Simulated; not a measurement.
# Charge state 0 of H_C in SiC (F-43m), part 2 of 2

How does the lattice of SiC (F-43m) respond to H_C at charge 0, and which states lie at the filling edge? The model is a cell of 54 host atoms with 1 C taken out and 1 H put in.

Plane-wave PAW DFT, r2SCAN; relaxation and single points of a defect supercell.

So far: Set-up; Relaxation, r2SCAN.

### 3. Single point on the relaxed structure

Level of this step: plane-wave PAW DFT, r2SCAN; single point of a neutral defect supercell on the structure relaxed with r2SCAN; PAW set soft_1.

This run also reports how far each state near the gap is spread, and the spin density at the nuclei.

q0_M1.point/input.yaml reads:

```yaml
crystal:
  checkpoint: "../q0_M1.relax.run"
  host: checkpoint
basis:
  ecutwfc: 500
  xc_grid: 2
hamiltonian:
  xc: r2scan
  pseudopotentials: { kind: paw, paw: { folder: soft_1 } }
kpoints:
  mp_grid: { grid: [2, 2, 2], shift: [0.5, 0.5, 0.5] }
magnetization:
  spin_polarized: true
  initial_magnetization: 1
  spin_locking: { lock_magnetization: hard }
scf:
  occupations: { method: fixed }
  max_iter: 100
output:
  forces: true
  eigenvalues: true
  charged_corrections:
    epsilon: 7.06
    static_epsilon: 10.43
    defect_position: [0.416667, 0.416667, 0.416667]
  eigenstates: { localisation: true }
  populations: true
  efg: {}
checkpoint:
  read: "../q0_M1.relax.run"
  write: "../q0_M1.point.run"
  compress: false
  write_wavefunctions: false
  write_every: 100000
```

Started as:

```
> dft run input.yaml --threads 4 --pin off --max-ram 7536MiB --backend cpu --events-out ev --progress --plain --runs-dir out
```

Numbers of over 12 decimals in the logs are rounded to 6 here.

The program printed:

```text
[...]
crystal.checkpoint: the structure is that of <dir>, a `relax` run, at its step 13: its result, under r2scan at a charge of 0 e; 54 atoms read, 0 with a starting moment; crystal.structure_sha256 for this input is
[...]
Crystal: 54 atoms, lattice volume = 558.142 Å³
Basis set: ecut = 500 eV, 14163 PW (Γ), exchange–correlation on 144×144×144 points (8 copies of the dense FFT grid, shifted against one another)
Bands: 161, of which v1, the nominal top of the filled ones, is band 107 counted from 1 (106 counted from 0)
Symmetry: 1 space group operations
[...]
k-points: 4 of 8 (time reversal used)
[...]
Stability of the state it starts from, as read at its close in the collinear treatment: not read, because the mixer in use, unlike msr1, does not test its closes by its own steps (another_mixer); its run was given moments
Starting moments: Σ|m| = 1 μB on 54 of 54 sites; this step starts from the density that it was given
[...]
SCF iter   1: F=—  HF=-23825.221145 eV  |F-HF|=—  |Δ(HF+E_count)|=         —  Δρ=4.35e-7 (↑4.35e-7 ↓4.27e-7)  dr2=2.70e-9  dr2_τ=2.01e-11  dr2_m=3.41e-12  M=1.000 μB ∫|m|=1.118 μB  β_m=1.20  ethr=4.01e-12  ⟨swp⟩=3.2  Hψ=3020  notcnv=0
[...]
SCF iter   2: F=-23825.221145 eV  HF=-23825.221145 eV  |F-HF|=1.15e-9  |Δ(HF+E_count)|=  9.06e-10  Δρ=3.25e-7 (↑3.25e-7 ↓3.24e-7)  dr2=1.53e-9  dr2_τ=1.11e-11  dr2_m=3.82e-13  M=1.000 μB ∫|m|=1.118 μB  ethr=1.27e-12  ⟨swp⟩=2.0  Hψ=1964  notcnv=0
SCF 1 converged in 2 iterations: F = -23825.221145 eV  dr2 = 1.53e-9
[...]
this state was not tested for a lower state beside it, because the mixer in use, unlike msr1, does not test its closes by its own steps (another_mixer; see scf.mixing.algorithm and scf.lower_state_search)
SCF converged after 2 iterations
Magnetization: 1.0000 μB (107.0000 up, 106.0000 down)
Absolute magnetization: 1.1204 μB (∫|ρ↑−ρ↓|, with the PAW one-centre terms)
[...]
Per-site moments (μB) at R_I (Å): [(0.000135788, 0.777880), (0.000235145, 0.774884), (0.00335601, 0.771824), [... 51 left out ...]
Free energy (F): -23825.221145 eV
[...]
Internal energy: -23825.221145 eV  (E = F + TS)
E sigma→0 (E₀):  -23825.221145 eV
Fermi energy:    11.008397 (↑ 11.008397, ↓ 9.802055) eV
[...]
--- Forces (eV/Å), atoms counted from 1 ---
  atom   1  Si     0.00242943    -0.00086653    -0.00286842
  atom   2  C      0.00005752     0.00126607    -0.00106767
  [... 7 atoms left out ...]
  atom  10  C     -0.00034884    -0.00548886    -0.00388499
  [... 13 atoms left out ...]
  atom  24  C     -0.00445405     0.00141873    -0.00124297
  [... 2 atoms left out ...]
  atom  27  Si    -0.00755427    -0.01271487    -0.01224780
  atom  28  H     -0.01724937     0.00142444     0.00718324
  atom  29  Si     0.01540618     0.00474132     0.00495525
  atom  30  C      0.00506835     0.00826196    -0.00122964
  [... 1 atom left out ...]
  atom  32  C     -0.00126107    -0.00249084     0.00263145
  atom  33  Si     0.00251814     0.00135796     0.00491521
  [... 11 atoms left out ...]
  atom  45  Si    -0.00092458     0.00983999     0.00581529
  atom  46  C     -0.00229450     0.00321772     0.00559965
  [... 8 atoms left out ...]
  max |Σ_I F_I| component: 4.48e-3 eV/Å
--- PAW observables at the nuclei: V_zz in 10²¹ V/m², potentials from the cell's mean, atoms counted from 1 ---
  [... 18 lines on atoms farther from the defect left out ...]
  atom  10  C  V_zz =    +0.463161   η = 0.6355   by run symmetry: allowed
            electrostatic potential = -418.280522 V   contact ρ = 865.661414 e/Å³   contact ρ_s (e/Å³): all electrons +0.284193, valence +0.300443
  [... 26 lines on atoms farther from the defect left out ...]
  atom  24  C  V_zz =    +1.468284   η = 0.1125   by run symmetry: allowed
[...]
atom  27  Si V_zz =    +2.443084   η = 0.2254   by run symmetry: allowed
[...]
atom  28  H  V_zz =    +1.480903   η = 0.0032   by run symmetry: allowed
[...]
atom  29  Si V_zz =    -2.308682   η = 0.3677   by run symmetry: allowed
[...]
atom  30  C  V_zz =    -0.161664   η = 0.4440   by run symmetry: allowed
[...]
atom  32  C  V_zz =    +1.467268   η = 0.1144   by run symmetry: allowed
[...]
atom  33  Si V_zz =    -2.312929   η = 0.3597   by run symmetry: allowed
[...]
atom  45  Si V_zz =    +2.405610   η = 0.2444   by run symmetry: allowed
[...]
atom  46  C  V_zz =    +0.459334   η = 0.6179   by run symmetry: allowed
[...]
--- Band table (eV; the first three rows and the last of 8) ---
[...]
[... further k-points left out ...]
--- Löwdin populations: 54 sites ---
  site symbol       q [e]    m [muB]
     0     Si      2.9478     0.0006
     1      C      4.9703     0.0007
  [... 7 atoms left out ...]
     9      C      4.9555     0.0353
  [... 13 atoms left out ...]
    23      C      4.9213    -0.0005
  [... 2 atoms left out ...]
    26     Si      3.1525     0.3194
    27      H      1.1326    -0.0268
    28     Si      3.2805     0.0389
    29      C      4.9605     0.0169
  [... 1 atom left out ...]
    31      C      4.9212    -0.0006
    32     Si      3.2807     0.0388
  [... 11 atoms left out ...]
    44     Si      3.1541     0.3176
    45      C      4.9556     0.0359
  [... 8 atoms left out ...]
  spilling = 0.010312 (of n_electrons = 213.000000)
```

Elapsed: 39 s, on 4 threads of Intel Xeon Platinum 8259CL at 2.50GHz (Skylake/Cascade Lake), shared host; peak memory 2.8 GiB.

From eigenstates.tsv, first k-point; energies on the run's zero. The participation number counts the atoms that a state is spread over, of 54; bands count from 0.

```
spin  band  energy (eV)  occupation  participation  largest share on  share
down   100        8.426        1.00           35.0               C54   0.05
down   101        8.510        1.00           37.6               C54   0.05
down   102        8.548        1.00           35.3               C54   0.05
down   103        8.980        1.00           34.2               C18   0.05
down   104        8.993        1.00           34.0               C18   0.05
down   105        9.802        1.00           13.6              Si29   0.14
down   106       11.836        0.00           23.5              Si27   0.12
down   107       12.101        0.00           45.4              Si45   0.05
down   108       12.177        0.00           48.7              Si33   0.03
down   109       12.284        0.00           45.3              Si27   0.05
down   110       12.564        0.00           16.2              Si29   0.15
  up   101        8.499        1.00           37.7               C54   0.05
  up   102        8.529        1.00           35.2               C54   0.05
  up   103        8.963        1.00           33.8               C18   0.05
  up   104        8.983        1.00           33.8               C18   0.05
  up   105        9.696        1.00           14.7               H28   0.14
  up   106       11.008        1.00           12.2              Si27   0.16
  up   107       11.989        0.00           46.9              Si29   0.05
  up   108       12.121        0.00           45.4              Si33   0.05
  up   109       12.197        0.00           49.8              Si27   0.03
  up   110       12.367        0.00           16.4              Si29   0.14
  up   111       12.763        0.00           44.9              Si33   0.05
```

Under r2SCAN at the first k-point of a 2×2×2 shifted mesh, the highest filled state is spin up, spread over 12 of 54 atoms, and the lowest empty one, 0.83 eV above it, is spin down, spread over 24 of 54 atoms.

Löwdin populations of the atoms near the centre, and their excess over far atoms of the same element, which can also hold differences between inequivalent host sites (the log counts sites from 0):

| atom | distance from the centre (Å) | electrons | excess |
| --- | --- | --- | --- |
| H28 | 0.97 | 1.133 | - |
| Si29 | 1.82 | 3.281 | 0.334 |
| Si33 | 1.82 | 3.281 | 0.334 |
| Si45 | 1.99 | 3.154 | 0.207 |
| Si27 | 1.99 | 3.152 | 0.206 |
| C32 | 2.99 | 4.921 | -0.050 |
| C24 | 2.99 | 4.921 | -0.050 |
| C46 | 3.08 | 4.956 | -0.016 |

The largest moments in the atoms' spheres: Si27 0.04, Si45 0.04, C46 0.03, C10 0.03, H28 0.01, Si9 0.01 μB.

Isotropic hyperfine couplings from the contact spin densities (Fermi contact term with core polarisation, no dipolar part), the largest:

```csv
atom,isotope,distance from the centre (Å),contact spin density (e/Å³),A (MHz)
Si27,29Si,1.99,2.27,-298.6
Si45,29Si,1.99,2.19,-288.1
H28,1H,0.97,-0.0875,-57.9
Si9,29Si,4.74,0.418,-55.1
C10,13C,3.08,0.284,47.3
C46,13C,3.08,0.275,45.7
Si29,29Si,1.82,0.258,-34.0
Si33,29Si,1.82,0.257,-33.9
Si7,29Si,4.74,0.148,-19.5
Si3,29Si,4.74,0.148,-19.5
```

From the caveats of place-levels on the r2SCAN run of this state at a 2×2×2 shifted mesh, each cut to its opening words:

- charge 0 (1 μB): flagged: stability check not made

### 4. Summary of results

```
charge                                                                 : 0
total moment                                                           : 1.00 μB, locked in the input
energy gained in the first finished relaxation of this state as set up : 2.66 eV, from the randomly displaced start
largest displacement from the ideal sites                              : 0.97 Å
neighbours of H28                                                      : Si 1.62, Si 1.62, C 2.53, C 2.53, C 2.53, C 2.53, Si 2.56, Si 2.56 Å
move of H28 off its site                                               : 0.97 Å
highest filled state at the first k-point                              : spin up, spread over 12 of 54 atoms
lowest empty state at the first k-point                                : 0.83 eV above it, spin down, spread over 24 of 54 atoms
largest contact hyperfine coupling                                     : -299 MHz (29Si, Si27)
```

In words: At charge 0 the cell relaxes by 2.66 eV from its start (a figure that depends in part on that start) in its first finished relaxation; after the last one (r2SCAN) atoms stand up to 0.97 Å from the ideal sites; at the first k-point the highest filled state is spread over 12 of 54 atoms and the lowest empty one lies 0.83 eV above it. place-levels (r2SCAN) holds charge 0 at 1 μB, and puts (+1/0) at 1.62 eV and (0/−1) at 1.97 eV (with band filling) above the valence top, with a gap of 1.71 eV. The energy fell by 2.662 eV from the randomly displaced start; against the sites as typed, H28 ends farthest off, by 0.97 Å, once the mean shift is taken out. H28 ends 0.97 Å from where it was put, so the defect's name tells the start alone. Limits: r2SCAN makes the gap too small and tends to spread out bound carriers.

[Logs are printed without paths, hosts, clocks, repeated set-up lines and the standing remarks that a program may print on its own settings, such as how far it seeks lower states.]

[Hosts, paths, dates, database ids (printed as entryN), source tags and the programs' standing remarks are cut or masked in the printed files.]

[A defect's name tells the site on which it was built; relaxed atoms can leave that site.]

[For some hosts the program warned that the k-mesh of the response run may be too coarse for force constants and the static dielectric constant; such warnings are not shown here.]
